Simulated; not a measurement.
# Magnetic state of CsReF6 from several starts

Aim: find out whether CsReF6 carries moments, and which collinear order costs least.

Program: an electronic-structure code. Level of theory: LDA; plane-wave spin-polarised DFT, collinear, default PAW files, self-consistent single point. Results are calculated unless marked as measured.

## (1) The structure

Symmetry: R-3, No. 148, trigonal system. Conventional cell: a = 7.853 Å, b = 7.853 Å, c = 8.140 Å, α = 90.00°, β = 90.00°, γ = 120.00°. Nearest to Cs lie 12 F at 3.11 to 3.34 Å. Re has 6 F at 1.86 Å nearest. Nearest to F lie 1 Re at 1.86 Å and 2 Cs at 3.11 to 3.34 Å. Farther neighbours and most contacts between anions are not listed.

As a file:

```cif
data_structure
_symmetry_space_group_name_H-M 'P 1'
_symmetry_Int_Tables_number 1
_cell_length_a 5.2838
_cell_length_b 5.2838
_cell_length_c 5.2838
_cell_angle_alpha 95.995
_cell_angle_beta 95.995
_cell_angle_gamma 95.995
_cell_volume 144.91
loop_
_atom_site_label
_atom_site_type_symbol
_atom_site_fract_x
_atom_site_fract_y
_atom_site_fract_z
_atom_site_occupancy
Cs1 Cs 0.50000 0.50000 0.50000 1
Re2 Re 0.00000 0.00000 0.00000 1
F3 F 0.19260 0.92010 0.29050 1
F4 F 0.29050 0.19260 0.92010 1
F5 F 0.92010 0.29050 0.19260 1
F6 F 0.80740 0.07990 0.70950 1
F7 F 0.70950 0.80740 0.07990 1
F8 F 0.07990 0.70950 0.80740 1
```

## (2) Run 1 (ferro +)

A self-consistent run from these starting moments shows which magnetic state they lead to.

All moments start parallel, the simplest order.

The input, input.yaml:

```yaml
crystal:
  lattice:
    - [3.9265, 2.266965832, 2.7133333333]
    - [-3.9265, 2.266965832, 2.7133333333]
    - [0.0, -4.5339316639, 2.7133333333]
  atoms:
    - { symbol: Cs, position: [0.5, 0.5, 0.5] }
    - { symbol: Re, position: [0.0, 0.0, 0.0], spin: 2.0 }
    - { symbol: F, position: [0.1926, 0.9201, 0.2905] }
    - { symbol: F, position: [0.2905, 0.1926, 0.9201] }
    - { symbol: F, position: [0.9201, 0.2905, 0.1926] }
    - { symbol: F, position: [0.8074, 0.0799, 0.7095] }
    - { symbol: F, position: [0.7095, 0.8074, 0.0799] }
    - { symbol: F, position: [0.0799, 0.7095, 0.8074] }
magnetization:
  spin_polarized: true
kpoints:
  mp_grid: { grid: [6, 6, 6] }
hamiltonian:
  xc: lda
scf:
  occupations: { method: fermi_dirac, width: 0.05 }
  lower_state_search: "off"
checkpoint:
  write: ground.run
  compress: false
  write_wavefunctions: false
  write_every: 100000
```

On the command line:

```sh
$ dft run input.yaml --threads 4 --pin off --max-ram 8192MiB --backend cpu --events-out ev --progress --plain --runs-dir out
```

Numbers of over 12 decimals in the logs are rounded to 6 here.

Log:

```text
Engine: dft, aarch64-unknown-linux-gnu
Pseudopotentials: kind: paw
Pseudopotential: Cs, paw, valence charge 9, recommended cutoff 420 eV (normal), Cs.paw
Pseudopotential: Re, paw, valence charge 15, recommended cutoff 420 eV (normal), Re.paw
Pseudopotential: F, paw, valence charge 7, recommended cutoff 420 eV (normal), F.paw
Functional definition: SPW92
  exchange = slater_x
  correlation = pw_c
Crystal: 8 atoms, lattice volume = 144.912 Å³
Basis set: ecut = 420 eV, 2817 PW (Γ)
Bands: 42, of which v1, the nominal top of the filled ones, is band 33 counted from 1 (32 counted from 0)
Symmetry: 6 space group operations
Space group: R-3 (ITA 148), of the structure as read, at distance tolerance 5.3e-5 Å
Magnetic group: BNS 148.17 (UNI 1247), of the structure as read, at distance tolerance 5.3e-5 Å
k-points: 40 of 216
Non-local potential: Cs, projectors of the file, l = 0: 3, l = 1: 2, l = 2: 2, l = 3: 2
Non-local potential: Re, projectors of the file, l = 0: 3, l = 1: 2, l = 2: 2, l = 3: 1
Non-local potential: F, projectors of the file, l = 0: 2, l = 1: 2, l = 2: 1
PAW form: soft (Blöchl's): semilocal exchange-correlation on the pseudo side does not see the compensation charge
PAW frozen core: Cs, regenerated for the run's functional, and the local potential with it (the file was generated under x = pbe(κ = 0.804, μ = 0.219515), c = pbe(β = 0.066725))
PAW frozen core: Re, regenerated for the run's functional, and the local potential with it (the file was generated under x = pbe(κ = 0.804, μ = 0.219515), c = pbe(β = 0.066725))
PAW frozen core: F, regenerated for the run's functional, and the local potential with it (the file was generated under x = pbe(κ = 0.804, μ = 0.219515), c = pbe(β = 0.066725))
PAW one-centre angular grid: Cs, 194 points (default); XC on 64 Gauss nodes
PAW one-centre angular grid: Re, 590 points (default); XC on 64 Gauss nodes
PAW one-centre angular grid: F, 110 points (default); XC on 64 Gauss nodes
Initial density: superposition of atomic densities (chi_scale 0.1, normalization cell, long waves kept (reshape's long-wave potential 0.01 eV rms))
Starting moments: Σ|m| = 2 μB on 1 of 8 sites
Initial wavefunctions: pseudopotential atomic-orbital guess
Functional: x = slater, c = lda
SCF iter   1: F=—  HF=-20881.657814 eV  |F-HF|=—  |Δ(HF+E_count)|=         —  Δρ=6.71e-2 (↑4.61e-2 ↓6.71e-2)  dr2=1.63e1  dr2_m=6.06e-1  M=2.000 μB ∫|m|=2.024 μB  β_m=0.30  ethr=3.10e-3  ⟨swp⟩=6.4  Hψ=14008  notcnv=0  defer=13
preconditioner: auto → Kerker (q_TF=auto, 2.393 Å⁻¹)  [metal: Δε(μ)=0.014 eV  Ē_g=13.664 eV  σ=0.050 eV  W_gap=0.07  n_scr=26 (ndim 8)  ℏωp=23.5 eV  f_vac=0.110  D(μ)=7.79/eV (n_scr^D=74)]
spin=Collinear: Kerker preconditioning applied to the charge; magnetization (m = ρ↑ − ρ↓) channel mixes plain (no charge-response kernel on spin).
SCF iter   2: F=—  HF=-20878.670765 eV  |F-HF|=—  |Δ(HF+E_count)|=    2.99e0  Δρ=2.84e-2 (↑2.00e-2 ↓2.84e-2)  dr2=3.49e0  dr2_m=2.88e-1  M=2.000 μB ∫|m|=2.020 μB  β_m=0.30  ethr=3.10e-3  ⟨swp⟩=3.0  Hψ=7173  notcnv=0  defer=124
SCF iter   3: F=—  HF=-20878.075830 eV  |F-HF|=—  |Δ(HF+E_count)|=   5.95e-1  Δρ=1.51e-2 (↑1.45e-2 ↓1.51e-2)  dr2=1.66e0  dr2_m=1.48e-1  M=2.000 μB ∫|m|=2.019 μB  β_m=0.30  ethr=3.10e-3  ⟨swp⟩=3.0  Hψ=5247  notcnv=0  defer=121
SCF iter   4: F=—  HF=-20877.339471 eV  |F-HF|=—  |Δ(HF+E_count)|=   7.36e-1  Δρ=1.31e-2 (↑1.31e-2 ↓8.96e-3)  dr2=4.76e-1  dr2_m=8.31e-2  M=2.000 μB ∫|m|=2.020 μB  β_m=0.30  ethr=2.51e-3  ⟨swp⟩=4.1  Hψ=7130  notcnv=0  defer=129
SCF iter   5: F=—  HF=-20877.298499 eV  |F-HF|=—  |Δ(HF+E_count)|=   4.10e-2  Δρ=8.31e-3 (↑8.31e-3 ↓7.31e-3)  dr2=2.41e-1  dr2_m=4.17e-2  M=2.000 μB ∫|m|=2.021 μB  β_m=0.30  ethr=7.21e-4  ⟨swp⟩=2.1  Hψ=4492  notcnv=0  defer=129
SCF iter   6: F=—  HF=-20877.256196 eV  |F-HF|=—  |Δ(HF+E_count)|=   4.23e-2  Δρ=5.33e-3 (↑4.16e-3 ↓5.33e-3)  dr2=4.45e-2  dr2_m=2.09e-2  M=2.000 μB ∫|m|=2.022 μB  β_m=1.00  ethr=3.65e-4  ⟨swp⟩=4.3  Hψ=6901  notcnv=0  defer=131
SCF iter   7: F=—  HF=-20877.257656 eV  |F-HF|=—  |Δ(HF+E_count)|=   1.46e-3  Δρ=2.09e-3 (↑2.09e-3 ↓1.89e-3)  dr2=1.78e-2  dr2_m=8.46e-4  M=2.000 μB ∫|m|=2.025 μB  β_m=1.00  ethr=6.74e-5  ⟨swp⟩=2.1  Hψ=5896  notcnv=0  defer=136
SCF iter   8: F=—  HF=-20877.256253 eV  |F-HF|=—  |Δ(HF+E_count)|=   1.40e-3  Δρ=2.03e-3 (↑2.03e-3 ↓7.36e-4)  dr2=4.42e-3  dr2_m=8.78e-4  M=2.000 μB ∫|m|=2.026 μB  β_m=0.30  ethr=2.69e-5  ⟨swp⟩=2.5  Hψ=5091  notcnv=0  defer=136
SCF iter   9: F=—  HF=-20877.258996 eV  |F-HF|=—  |Δ(HF+E_count)|=   2.74e-3  Δρ=2.98e-3 (↑2.98e-3 ↓9.42e-4)  dr2=8.85e-3  dr2_m=1.66e-3  M=2.000 μB ∫|m|=2.026 μB  β_m=1.00  ethr=6.69e-6  ⟨swp⟩=2.1  Hψ=5946  notcnv=0  defer=136
SCF iter  10: F=—  HF=-20877.256859 eV  |F-HF|=—  |Δ(HF+E_count)|=   2.14e-3  Δρ=9.30e-4 (↑5.49e-4 ↓9.30e-4)  dr2=1.49e-3  dr2_m=9.16e-5  M=2.000 μB ∫|m|=2.026 μB  β_m=1.00  ethr=6.69e-6  ⟨swp⟩=2.0  Hψ=4232  notcnv=0  defer=136
[...]
SCF iter  14: F=—  HF=-20877.257828 eV  |F-HF|=—  |Δ(HF+E_count)|=   8.82e-4  Δρ=1.55e-3 (↑1.55e-3 ↓2.22e-4)  dr2=1.61e-3  dr2_m=6.02e-4  M=2.000 μB ∫|m|=2.026 μB  β_m=1.00  ethr=4.49e-7  ⟨swp⟩=2.0  Hψ=5428  notcnv=0  defer=136
SCF iter  15: F=—  HF=-20877.257465 eV  |F-HF|=—  |Δ(HF+E_count)|=   3.64e-4  Δρ=2.68e-4 (↑2.68e-4 ↓2.64e-4)  dr2=7.87e-6  dr2_m=9.13e-5  M=2.000 μB ∫|m|=2.026 μB  β_m=0.30  ethr=4.49e-7  ⟨swp⟩=2.0  Hψ=5550  notcnv=0  defer=136
Mixer restart at iter 15: flushing history
spin-set hold released at iteration 15 (site moments contracting): the magnetisation degrees of freedom join the quasi-Newton model from the next iteration; the mixer history was flushed
SCF iter  16: F=—  HF=-20877.257498 eV  |F-HF|=—  |Δ(HF+E_count)|=   3.35e-5  Δρ=2.75e-4 (↑2.75e-4 ↓1.90e-4)  dr2=8.87e-6  dr2_m=7.02e-5  M=2.000 μB ∫|m|=2.026 μB  β_m=0.58  ethr=1.19e-8  ⟨swp⟩=2.2  Hψ=5241  notcnv=0  defer=136
SCF iter  17: F=—  HF=-20877.257542 eV  |F-HF|=—  |Δ(HF+E_count)|=   4.43e-5  Δρ=3.94e-5 (↑3.94e-5 ↓2.27e-5)  dr2=1.32e-6  dr2_m=1.08e-6  M=2.000 μB ∫|m|=2.026 μB  β_m=0.66  ethr=1.19e-8  ⟨swp⟩=2.0  Hψ=5879  notcnv=0  defer=136
SCF iter  18: F=—  HF=-20877.257543 eV  |F-HF|=—  |Δ(HF+E_count)|=   7.76e-7  Δρ=1.16e-5 (↑1.16e-5 ↓6.50e-6)  dr2=5.27e-7  dr2_m=3.80e-8  M=2.000 μB ∫|m|=2.026 μB  β_m=0.83  ethr=1.99e-9  ⟨swp⟩=2.0  Hψ=5360  notcnv=0  defer=136
SCF iter  19: F=—  HF=-20877.257543 eV  |F-HF|=—  |Δ(HF+E_count)|=   7.72e-8  Δρ=7.00e-6 (↑7.00e-6 ↓4.63e-6)  dr2=1.44e-7  dr2_m=1.11e-8  M=2.000 μB ∫|m|=2.026 μB  β_m=0.81  ethr=7.99e-10  ⟨swp⟩=2.0  Hψ=5060  notcnv=0  defer=136
iter 20 did not close the SCF: its close was put off for a magnetic moment that had not settled (scf_convergence_deferred on its scf_iter line)
SCF iter  20: F=-20877.257543 eV  HF=-20877.257543 eV  |F-HF|=2.30e-8  |Δ(HF+E_count)|=   1.23e-8  Δρ=5.99e-6 (↑5.99e-6 ↓2.13e-6)  dr2=5.21e-8  dr2_m=1.22e-8  M=2.000 μB ∫|m|=2.026 μB  β_m=0.89  ethr=1.52e-10  ⟨swp⟩=2.0  Hψ=6280  notcnv=0
SCF iter  21: F=-20877.257543 eV  HF=-20877.257543 eV  |F-HF|=1.60e-9  |Δ(HF+E_count)|=   6.00e-9  Δρ=1.66e-6 (↑1.66e-6 ↓5.11e-7)  dr2=4.54e-9  dr2_m=9.00e-10  M=2.000 μB ∫|m|=2.026 μB  ethr=7.89e-11  ⟨swp⟩=1.0  Hψ=8674  notcnv=0
SCF 1 converged in 21 iterations: F = -20877.257543 eV  dr2 = 4.54e-9
  greatest PAW one-centre occupation: 1.000 electrons in one spin orbital (limit 2), on the Re atom at site 1 (counted from 0), in its partial waves of l = 1
SCF converged after 21 iterations
Magnetization: 2.0000 μB (34.0000 up, 32.0000 down)
Absolute magnetization: 2.0293 μB (∫|ρ↑−ρ↓|, with the PAW one-centre terms)
Spin contamination: 0.0041 ħ² per cell (⟨S²⟩ above its minimum at these occupations)
Per-site moments (μB) at R_I (Å): [(0.0020003, 1.283505), (0.841474, 0.768264), (0.067850, 0.768264), (0.067850, 0.768264), (0.067850, 0.768264), (0.067850, 0.768264), (0.067850, 0.768264), (0.067850, 0.768264)]
Free energy (F): -20877.257543 eV
Harris-Foulkes:  -20877.257543 eV  (|F-HF|=1.60e-9)
Internal energy: -20877.171193 eV  (E = F + TS)
E sigma→0 (E₀):  -20877.214368 eV
Entropy (-TS):   -0.086350 eV (-10.794 meV/atom)
Fermi energy:    4.533026 eV
--- Per-component energies (eV) ---
  E_band       = -724.358431
  E_kinetic    = 1909.064337
  E_local      = -7103.842201  (includes V_loc(G=0)·N_el)
  E_nonlocal   = 540.841252
  E_hartree    = 2765.748522
  E_xc         = -1036.214855
  E_vxc        = -1029.962351  (∫ρ·V_xc dr)
  E_paw        = -14428.683206  (= ΣΔE_a)
  E_vpaw       = -571.970937  (= ΣTr[D̂ρ^β])
  E_aug_tail   = 0.012125  (compensation charges beyond the density's cutoff)
  E_ewald      = -3525.366310
  E_core_change = 1.269143  (= ΣΔE_core)
  E_smearing   = -0.086350  (= −TS)
  E_closure    = -0.000000  (closes the sum)
  Σ components = -20877.257543   (vs F -20877.257543, Δ=0.00e0)
```

Run time: 15 s. Hardware: 4 threads of Arm Neoverse V1, shared host; peak memory 0.67 GiB.

In the SCF lines HF is the Harris–Foulkes energy and dr2 the Hartree energy of the density residual, in eV; the loop may stop once dr2 is under the threshold and the program's other checks hold. Hψ counts applications of the Hamiltonian.

Site moment by atom:

```tsv
atom	site moment (μB)
Cs1	0.002
Re2	0.841
F3	0.068
F4	0.068
F5	0.068
F6	0.068
F7	0.068
F8	0.068
```

The run ends ferromagnetic, with moments up to 0.841 μB.

## (3) Order 2, typed as antiferro q=(1/2,1/2,1/2) +−

Wavevectors q are in fractions of the reciprocal vectors of the first cell as typed.

Opposed moments come next; the k mesh has the same density, so that energies compare.

This order needs a doubled cell of 16 atoms.

The input, input.yaml:

```yaml
crystal:
  lattice:
    - [7.853, 4.533931664, 5.4266666666]
    - [0.0, 4.533931664, 5.4266666666]
    - [3.9265, -2.2669658319, 5.4266666666]
  atoms:
    - { symbol: Cs, position: [0.75, 0.5, 0.5] }
    - { symbol: Cs, position: [0.25, 0.5, 0.5] }
    - { symbol: Re, position: [0.0, 0.0, 0.0], spin: 2.0 }
    - { symbol: Re, position: [0.5, 0.0, 0.0], spin: -2.0 }
    - { symbol: F, position: [0.491, 0.9201, 0.2905] }
    - { symbol: F, position: [0.991, 0.9201, 0.2905] }
    - { symbol: F, position: [0.5889, 0.1926, 0.9201] }
    - { symbol: F, position: [0.0889, 0.1926, 0.9201] }
    - { symbol: F, position: [0.2185, 0.2905, 0.1926] }
    - { symbol: F, position: [0.7185, 0.2905, 0.1926] }
    - { symbol: F, position: [0.009, 0.0799, 0.7095] }
    - { symbol: F, position: [0.509, 0.0799, 0.7095] }
    - { symbol: F, position: [0.9111, 0.8074, 0.0799] }
    - { symbol: F, position: [0.4111, 0.8074, 0.0799] }
    - { symbol: F, position: [0.2815, 0.7095, 0.8074] }
    - { symbol: F, position: [0.7815, 0.7095, 0.8074] }
magnetization:
  spin_polarized: true
kpoints:
  mp_grid: { grid: [3, 6, 6] }
hamiltonian:
  xc: lda
scf:
  occupations: { method: fermi_dirac, width: 0.05 }
  lower_state_search: "off"
checkpoint:
  write: ground.run
  compress: false
  write_wavefunctions: false
  write_every: 100000
output:
  write_density: true
  write_potential: true
  elf: true
  volumetric_format: npy
```

Log:

```text
[...]
Crystal: 16 atoms, lattice volume = 289.824 Å³
Basis set: ecut = 420 eV, 5617 PW (Γ)
Bands: 84, of which v1, the nominal top of the filled ones, is band 66 counted from 1 (65 counted from 0)
Symmetry: 6 space group operations
[...]
k-points: 20 of 108
[...]
Starting moments: Σ|m| = 4 μB on 2 of 16 sites
Starting magnetic order: antiferromagnet; a translation exchanges its spin sublattices: spin-degenerate at every k-point
[...]
SCF iter   1: F=—  HF=-41763.278262 eV  |F-HF|=—  |Δ(HF+E_count)|=         —  Δρ=5.76e-2 (↑5.76e-2 ↓5.76e-2)  dr2=3.26e1  dr2_m=1.24e0  M=0.000 μB ∫|m|=3.852 μB  β_m=0.30  ethr=3.10e-3  ⟨swp⟩=6.3  Hψ=6846  notcnv=0  defer=64
[...]
SCF iter  10: F=—  HF=-41754.501403 eV  |F-HF|=—  |Δ(HF+E_count)|=   2.78e-3  Δρ=9.02e-4 (↑9.02e-4 ↓9.02e-4)  dr2=4.13e-3  dr2_m=2.75e-4  M=0.000 μB ∫|m|=4.020 μB  β_m=0.41  ethr=7.61e-6  ⟨swp⟩=2.0  Hψ=1535  notcnv=0  defer=165
[...]
spin=Collinear: Resta preconditioning applied to the charge; magnetization (m = ρ↑ − ρ↓) channel mixes plain (no charge-response kernel on spin).
SCF iter  11: F=—  HF=-41754.501107 eV  |F-HF|=—  |Δ(HF+E_count)|=   2.96e-4  Δρ=4.43e-4 (↑4.43e-4 ↓4.43e-4)  dr2=5.53e-4  dr2_m=3.75e-4  M=0.000 μB ∫|m|=4.021 μB  β_m=0.71  ethr=3.13e-6  ⟨swp⟩=2.0  Hψ=2743  notcnv=0  defer=165
[...]
SCF iter  16: F=-41754.501331 eV  HF=-41754.501331 eV  |F-HF|=4.87e-10  |Δ(HF+E_count)|=  7.13e-10  Δρ=5.92e-7 (↑5.92e-7 ↓5.92e-7)  dr2=1.60e-9  dr2_m=2.93e-10  M=0.000 μB ∫|m|=4.021 μB  ethr=7.58e-11  ⟨swp⟩=10.9  Hψ=6306  notcnv=0
SCF 1 converged in 16 iterations: F = -41754.501331 eV  dr2 = 1.60e-9
[...]
SCF converged after 16 iterations
Magnetization: 0.0000 μB (66.0000 up, 66.0000 down)
Absolute magnetization: 4.0278 μB (∫|ρ↑−ρ↓|, with the PAW one-centre terms)
[...]
Per-site moments (μB) at R_I (Å): [(-3.451037948558484e-17, 1.283505), (3.6897590442489814e-17, 1.283505), (0.836848, 0.768264), (-0.836848, 0.768264), (-0.068686, 0.768264), (0.068686, 0.768264), (-0.068686, 0.768264), (0.068686, 0.768264), (-0.068686, 0.768264), (0.068686, 0.768264), (0.068686, 0.768264), (-0.068686, 0.768264), (0.068686, 0.768264), (-0.068686, 0.768264), (0.068686, 0.768264), (-0.068686, 0.768264)]
Free energy (F): -41754.501331 eV
[...]
Internal energy: -41754.311882 eV  (E = F + TS)
E sigma→0 (E₀):  -41754.406607 eV
Entropy (-TS):   -0.189449 eV (-11.841 meV/atom)
Fermi energy:    4.529060 eV
[...]
--- Band table (eV; the first three rows and the last of 40) ---
  k-point 0 ↑: bands = [... 62 lower, 0.0359, 0.1020, 4.4897, 4.4910, 4.4910, 5.3878, 5.3944, 5.3944, ... 14 higher]
  k-point 1 ↑: bands = [... 62 lower, 0.0479, 0.1072, 4.4862, 4.4925, 4.4981, 5.3857, 5.3934, 5.3999, ... 14 higher]
  k-point 2 ↑: bands = [... 62 lower, 0.0688, 0.1078, 4.4749, 4.4913, 4.5115, 5.3772, 5.3928, 5.4139, ... 14 higher]
  k-point 19 ↓: bands = [... 62 lower, 0.0398, 0.1104, 4.4841, 4.4962, 4.4986, 5.3839, 5.3906, 5.4004, ... 14 higher]
```

The job ended after 17 s (4 threads; peak memory 1.2 GiB; 63 s of CPU time).

Site moment by atom:

```tsv
atom	site moment (μB)
Cs1	0.000
Cs2	0.000
Re3	0.837
Re4	-0.837
F5	-0.069
F6	0.069
F7	-0.069
F8	0.069
F9	-0.069
F10	0.069
F11	0.069
F12	-0.069
F13	0.069
F14	-0.069
F15	0.069
F16	-0.069
```

The run ends antiferromagnetic, with moments up to 0.837 μB, 0.860 meV an atom above the first run in free energy.

(Continued in part 2 of 2.)

[Logs and program files are shortened in this print: banners, set-up blocks, solver, clock and traceback lines can be left out without a mark of their own.]

[Logs are printed without paths, hosts, clocks, repeated set-up lines and the standing remarks that a program may print on its own settings, such as how far it seeks lower states.]

[Hosts, paths, dates, database ids (printed as entryN), source tags and the programs' standing remarks are cut or masked in the printed files.]

[Where a cell is said to come from a database of computed structures, the database is the Materials Project.]
